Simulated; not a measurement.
# Fe_Al in AlN (P6_3mc), charge +1, part 2 of 2

Aim: the structure, spin and electronic states of Fe_Al in AlN (P6_3mc) with charge +1. The model is a cell of 72 host atoms with 1 Al taken out and 1 Fe put in.

Plane-wave PAW DFT, r2SCAN; relaxation and single points of a defect supercell at fixed charge in a uniform background.

So far: Set-up; Relaxation, r2SCAN.

In doubt: warnings of the run leave room for a lower electronic state (step 2), so energies may not be the lowest and differences between runs may mislead.

## Step 2: Relaxation, r2SCAN (continued)

Level of this step: plane-wave PAW DFT, r2SCAN; relaxation of all atoms of a defect supercell at fixed charge in a uniform background; PAW set soft_1.

Relaxation path:

| step | energy less that of the first step (eV) | largest force component (eV/Å) |
| --- | --- | --- |
| 1 | 0.0000 | 2.0165 |
| 2 | -1.6126 | 1.0951 |
| 3 | -2.2930 | 0.2323 |
| 4 | -2.2857 | 0.3797 |
| 5 | -2.3112 | 0.0703 |
| 6 | -2.3119 | 0.0319 |
| 7 | -2.3098 | 0.1072 |
| 8 | -2.3121 | 0.0054 |

Relaxation steps 4, 7 were tried and not accepted.

The atoms that moved most (Å, from the sites as typed, ahead of the random displacement, the mean shift of all atoms taken out):

| atom | dx | dy | dz | length |
| --- | --- | --- | --- | --- |
| N40 | -0.007 | 0.008 | -0.077 | 0.078 |
| N43 | 0.033 | 0.031 | 0.031 | 0.055 |
| Fe34 | -0.027 | 0.015 | -0.043 | 0.053 |
| N11 | 0.000 | -0.047 | 0.018 | 0.050 |
| Al2 | 0.000 | -0.045 | 0.018 | 0.048 |
| Al66 | 0.038 | 0.023 | 0.016 | 0.047 |
| Al45 | 0.004 | 0.038 | -0.013 | 0.041 |
| Al13 | -0.029 | -0.018 | -0.014 | 0.037 |

The largest force component ends at 0.0054 eV/Å, within the tolerance of 0.02 eV/Å. The energy fell by 2.31 eV, counted from the randomly displaced start.

Neighbours of Fe34 at the end:

| atom | distance (Å) |
| --- | --- |
| N40 | 1.865 |
| N35 | 1.872 |
| N11 | 1.878 |
| N43 | 1.883 |
| N36 | 3.027 |
| Al41 | 3.038 |
| Al9 | 3.043 |
| Al33 | 3.071 |
| Al10 | 3.097 |
| Al13 | 3.102 |
| Al42 | 3.102 |
| Al45 | 3.106 |
| Al37 | 3.122 |

## Step 3: Single point

Defect states can disperse in a cell of this size, so the energy is taken again at a 2×2×2 shifted mesh, on the relaxed structure. This run also reports how far each state near the gap is spread, and the spin density at the nuclei.

The sampling is now a 2×2×2 shifted mesh.

The input, qp1_M2.point/input.yaml:

```yaml
crystal:
  checkpoint: "../qp1_M2.relax.run"
  host: checkpoint
total_charge: 1
basis:
  ecutwfc: 500
  xc_grid: 2
hamiltonian:
  xc: r2scan
  pseudopotentials: { kind: paw, paw: { folder: soft_1 } }
kpoints:
  mp_grid: { grid: [2, 2, 2], shift: [0.5, 0.5, 0.5] }
magnetization:
  spin_polarized: true
  initial_magnetization: 2
  spin_locking: { lock_magnetization: hard }
scf:
  occupations: { method: fermi_dirac, width: 0.01 }
  max_iter: 80
output:
  forces: true
  eigenvalues: true
  charged_corrections:
    epsilon: [4.49, 4.49, 4.72]
    static_epsilon: [8.15, 8.15, 9.65]
    defect_position: [0.444444, 0.555556, 0.499602]
  eigenstates: { localisation: true }
  populations: true
  efg: {}
checkpoint:
  read: "../qp1_M2.relax.run"
  write: "../qp1_M2.point.run"
  compress: false
  write_wavefunctions: false
  write_every: 100000
```

Run with:

```console
> dft run input.yaml --threads 4 --pin off --max-ram 15073MiB --backend cpu --events-out ev --progress --plain --runs-dir out
```

Numbers of over 12 decimals in the logs are rounded to 6 here.

The log of the run:

```text
[...]
crystal.checkpoint: the structure is that of <dir>, a `relax` run, at its step 8: its result, under r2scan at a charge of 1 e; 72 atoms read, 1 with a starting moment; crystal.structure_sha256 for this input is
[...]
Crystal: 72 atoms, lattice volume = 748.907 Å³
Basis set: ecut = 500 eV, 18913 PW (Γ), exchange–correlation on 144×144×150 points (8 copies of the dense FFT grid, shifted against one another)
Bands: 223, of which v1, the nominal top of the filled ones, is band 150 counted from 1 (149 counted from 0)
Symmetry: 1 space group operations
[...]
k-points: 4 of 8 (time reversal used)
[...]
Stability of the state it starts from, as read at its close in the collinear treatment: not read, because the mixer in use, unlike msr1, does not test its closes by its own steps (another_mixer); its run was given moments
Starting moments: Σ|m| = 2 μB on 1 of 72 sites; this step starts from the density that it was given
[...]
SCF iter  17: F=-37374.310324 eV  HF=-37374.310324 eV  |F-HF|=9.83e-8  |Δ(HF+E_count)|=   4.91e-7  Δρ=1.81e-6 (↑1.33e-6 ↓1.81e-6)  dr2=1.67e-8  dr2_τ=2.87e-10  dr2_m=3.37e-9  M=2.000 μB ∫|m|=2.574 μB  ethr=8.78e-12  ⟨swp⟩=5.0  Hψ=6630  notcnv=0
SCF 1 converged in 17 iterations: F = -37374.310324 eV  dr2 = 1.67e-8
[...]
this state was not tested for a lower state beside it, because the mixer in use, unlike msr1, does not test its closes by its own steps (another_mixer; see scf.mixing.algorithm and scf.lower_state_search)
SCF converged after 17 iterations
Magnetization: 2.0000 μB (151.0000 up, 149.0000 down)
Absolute magnetization: 2.6270 μB (∫|ρ↑−ρ↓|, with the PAW one-centre terms)
[...]
Per-site moments (μB) at R_I (Å): [(3.2426314377728336e-5, 0.777925), (0.00144702, 0.773624), (0.001155, 0.773391), [... 69 left out ...]
Free energy (F): -37374.310324 eV
[...]
Internal energy: -37374.310324 eV  (E = F + TS)
E sigma→0 (E₀):  -37374.310324 eV
Fermi energy:    8.255333 (↑ 8.255258, ↓ 8.311674) eV
[...]
--- Forces (eV/Å), atoms counted from 1 ---
  atom   1  Al     0.03033406    -0.01893270    -0.02628115
  atom   2  Al     0.01844977    -0.01246451     0.00373256
  [... 8 atoms left out ...]
  atom  11  N      0.05502173     0.00559681    -0.00705909
  [... 1 atom left out ...]
  atom  13  Al     0.01985930    -0.01802038    -0.00583080
  [... 20 atoms left out ...]
  atom  34  Fe    -0.01473994     0.00129135     0.00835490
  atom  35  N      0.01377152    -0.04918654     0.02018536
  atom  36  N     -0.04134165     0.02391189     0.02164099
  atom  37  Al     0.02862874    -0.02540837    -0.02078966
  [... 2 atoms left out ...]
  atom  40  N     -0.02780401     0.00015549    -0.01285779
  atom  41  Al     0.02549299    -0.01053907    -0.01317218
  [... 1 atom left out ...]
  atom  43  N     -0.04361596     0.02492729    -0.02058671
  [... 1 atom left out ...]
  atom  45  Al     0.01420666    -0.00439593    -0.01287556
  [... 27 atoms left out ...]
  max |Σ_I F_I| component: 3.65e-2 eV/Å
--- PAW observables at the nuclei: V_zz in 10²¹ V/m², potentials from the cell's mean, atoms counted from 1 ---
  [... 20 lines on atoms farther from the defect left out ...]
  atom  11  N  V_zz =    +2.485887   η = 0.7510   by run symmetry: allowed
            electrostatic potential = -515.943236 V   contact ρ = 1412.156065 e/Å³   contact ρ_s (e/Å³): all electrons +0.246941, valence +0.299341
  [... 2 lines on atoms farther from the defect left out ...]
  atom  13  Al V_zz =    +1.279682   η = 0.8609   by run symmetry: allowed
[...]
atom  34  Fe V_zz =   +16.282082   η = 0.0988   by run symmetry: allowed
[...]
atom  35  N  V_zz =    +4.119847   η = 0.2338   by run symmetry: allowed
[...]
atom  36  N  V_zz =    +0.450966   η = 0.2681   by run symmetry: allowed
[...]
atom  37  Al V_zz =    +1.278376   η = 0.8126   by run symmetry: allowed
[...]
atom  40  N  V_zz =    +5.183195   η = 0.1187   by run symmetry: allowed
[...]
atom  41  Al V_zz =    +1.821793   η = 0.1833   by run symmetry: allowed
[...]
atom  43  N  V_zz =    +1.891262   η = 0.8602   by run symmetry: allowed
[...]
atom  45  Al V_zz =    +1.387980   η = 0.8015   by run symmetry: allowed
[...]
F Makov-Payne    = n/a  (the rows are of the electrons' constant alone; dft place-levels tells what screens the charge)
[...]
--- Band table (eV; the first three rows and the last of 8) ---
[...]
[... further k-points left out ...]
--- Löwdin populations: 72 sites ---
  site symbol       q [e]    m [muB]
     0     Al      1.8547     0.0000
     1     Al      1.8684     0.0051
  [... 8 atoms left out ...]
    10      N      5.9680     0.0788
  [... 1 atom left out ...]
    12     Al      1.8709     0.0058
  [... 20 atoms left out ...]
    33     Fe     14.6922     1.7166
    34      N      5.9130    -0.0024
    35      N      6.0671     0.0000
    36     Al      1.8697     0.0055
  [... 2 atoms left out ...]
    39      N      5.8817     0.0164
    40     Al      1.8765     0.0068
  [... 1 atom left out ...]
    42      N      5.9854     0.0987
  [... 1 atom left out ...]
    44     Al      1.8703     0.0064
  [... 27 atoms left out ...]
  spilling = 0.008044 (of n_electrons = 300.000000)
```

It took 5.4 min on 4 threads of Arm Neoverse V1, shared host; peak memory 4.7 GiB.

Under r2SCAN at a 2×2×2 shifted mesh the largest force component on this structure is 0.06 eV/Å.

States next to the filling edge at the first k-point, on the run's own zero (eigenstates.tsv). The participation number counts the atoms that a state is spread over, of 72; bands count from 0.

| spin | band | energy (eV) | occupation | participation | largest share on | share |
| --- | --- | --- | --- | --- | --- | --- |
| down | 143 | 6.455 | 1.00 | 37.7 | N39 | 0.06 |
| down | 144 | 6.572 | 1.00 | 39.5 | N36 | 0.07 |
| down | 145 | 6.633 | 1.00 | 37.9 | N23 | 0.05 |
| down | 146 | 6.691 | 1.00 | 37.0 | N56 | 0.05 |
| down | 147 | 6.785 | 1.00 | 39.6 | N51 | 0.04 |
| down | 148 | 7.835 | 1.00 | 2.4 | Fe34 | 0.64 |
| down | 149 | 8.788 | 0.00 | 1.7 | Fe34 | 0.75 |
| down | 150 | 9.297 | 0.00 | 2.8 | Fe34 | 0.58 |
| down | 151 | 9.392 | 0.00 | 2.6 | Fe34 | 0.60 |
| down | 152 | 10.246 | 0.00 | 2.2 | Fe34 | 0.66 |
| down | 153 | 13.043 | 0.00 | 67.3 | Al61 | 0.02 |
| up | 145 | 6.563 | 1.00 | 40.9 | N36 | 0.06 |
| up | 146 | 6.623 | 1.00 | 38.3 | N23 | 0.05 |
| up | 147 | 6.713 | 1.00 | 37.1 | N59 | 0.05 |
| up | 148 | 6.781 | 1.00 | 38.6 | N31 | 0.04 |
| up | 149 | 7.077 | 1.00 | 5.3 | Fe34 | 0.40 |
| up | 150 | 7.625 | 1.00 | 4.7 | Fe34 | 0.40 |
| up | 151 | 8.677 | 0.00 | 3.6 | Fe34 | 0.48 |
| up | 152 | 8.688 | 0.00 | 3.1 | Fe34 | 0.53 |
| up | 153 | 13.030 | 0.00 | 67.7 | Al37 | 0.02 |
| up | 154 | 13.063 | 0.00 | 66.6 | Al38 | 0.03 |
| up | 155 | 13.152 | 0.00 | 68.4 | N40 | 0.02 |

Under r2SCAN at the first k-point of a 2×2×2 shifted mesh, the highest filled state is spin down, spread over 2 of 72 atoms, and the lowest empty one, 0.84 eV above it, is spin up, spread over 4 of 72 atoms.

Valence electrons by atom (Löwdin), nearest atoms first, with the excess over far atoms of the same element, which can also hold differences between inequivalent host sites (the log counts sites from 0):

| atom | distance from the centre (Å) | electrons | excess |
| --- | --- | --- | --- |
| Fe34 | 0.06 | 14.692 | - |
| N40 | 1.82 | 5.882 | -0.179 |
| N35 | 1.86 | 5.913 | -0.148 |
| N43 | 1.91 | 5.985 | -0.075 |
| N11 | 1.91 | 5.968 | -0.093 |
| Al37 | 3.07 | 1.870 | 0.013 |
| N36 | 3.07 | 6.067 | 0.007 |
| Al45 | 3.07 | 1.870 | 0.014 |

The largest moments in the atoms' spheres: Fe34 1.57, N43 0.05, N11 0.04, N40 0.02, N51 0.01, N12 -0.01 μB.

Isotropic hyperfine couplings from the contact spin densities (Fermi contact term with core polarisation, no dipolar part), the largest:

| atom | isotope | distance from the centre (Å) | contact spin density (e/Å³) | A (MHz) |
| --- | --- | --- | --- | --- |
| Al58 | 27Al | 3.11 | 0.152 | 13.2 |
| Al26 | 27Al | 3.12 | 0.137 | 11.8 |
| Fe34 | 57Fe | 0.06 | -0.934 | -10.0 |
| Al45 | 27Al | 3.07 | 0.102 | 8.8 |
| Al42 | 27Al | 3.13 | -0.0993 | -8.6 |
| Al13 | 27Al | 3.08 | 0.0918 | 7.9 |
| N43 | 14N | 1.91 | 0.327 | 7.8 |
| Al37 | 27Al | 3.07 | 0.0771 | 6.7 |
| Al41 | 27Al | 3.08 | 0.0718 | 6.2 |
| N11 | 14N | 1.91 | 0.247 | 5.9 |

From the caveats of place-levels on the r2SCAN run of this state at a 2×2×2 shifted mesh, each cut to its opening words:

- charge +1 (2 μB): flagged: stability check not made

## Step 4: Outcome

```yaml
charge: +1
total_moment: 2.00 μB, locked in the input
energy_over_the_lowest_state_of_this_charge_uncorrected: 0.72 eV
energy_gained_in_the_first_finished_relaxation_of_this_state_as_set_up: 2.31 eV, from the randomly displaced start
largest_displacement_from_the_ideal_sites: 0.08 Å
neighbours_of_fe34: N 1.87, N 1.87, N 1.88, N 1.88, N 3.03, Al 3.04, Al 3.04, Al 3.07, Al 3.10 Å
correction_by_place_levels_image_charge_and_alignment_r2scan: 0.37 eV
move_of_fe34_off_its_site: 0.05 Å
highest_filled_state_at_the_first_k_point: spin down, spread over 2 of 72 atoms
lowest_empty_state_at_the_first_k_point: 0.84 eV above it, spin up, spread over 4 of 72 atoms
largest_moment_in_an_atom_s_sphere: 1.57 μB on Fe34
largest_contact_hyperfine_coupling: 13.2 MHz (27Al, Al58)
```

What this shows: At charge +1 the cell relaxes by 2.31 eV from its start (a figure that depends in part on that start) in its first finished relaxation; after the last one (r2SCAN) atoms stand up to 0.08 Å from the ideal sites; at the first k-point the highest filled state is spread over 2 of 72 atoms and the lowest empty one lies 0.84 eV above it. place-levels (r2SCAN) holds charge +1 at 4 μB (lowest), 0 μB (0.54 eV over the lowest) and 2 μB (0.71 eV over the lowest), and puts (+1/0) at 0.35 eV above the valence top, with a gap of 4.88 eV. Another run of this charge, with another spin or start, lies 0.72 eV lower under r2SCAN at a 2×2×2 shifted mesh, so this is not the ground state. The energy fell by 2.312 eV from the randomly displaced start; against the sites as typed, N40 ends farthest off, by 0.08 Å, once the mean shift is taken out. What this leaves open: r2SCAN makes the gap too small and tends to spread out bound carriers.

[Logs are printed without paths, hosts, clocks, repeated set-up lines and the standing remarks that a program may print on its own settings, such as how far it seeks lower states.]

[Hosts, paths, dates, database ids (printed as entryN), source tags and the programs' standing remarks are cut or masked in the printed files.]

[A defect's name tells the site on which it was built; relaxed atoms can leave that site.]

[For some hosts the program warned that the k-mesh of the response run may be too coarse for force constants and the static dielectric constant; such warnings are not shown here.]
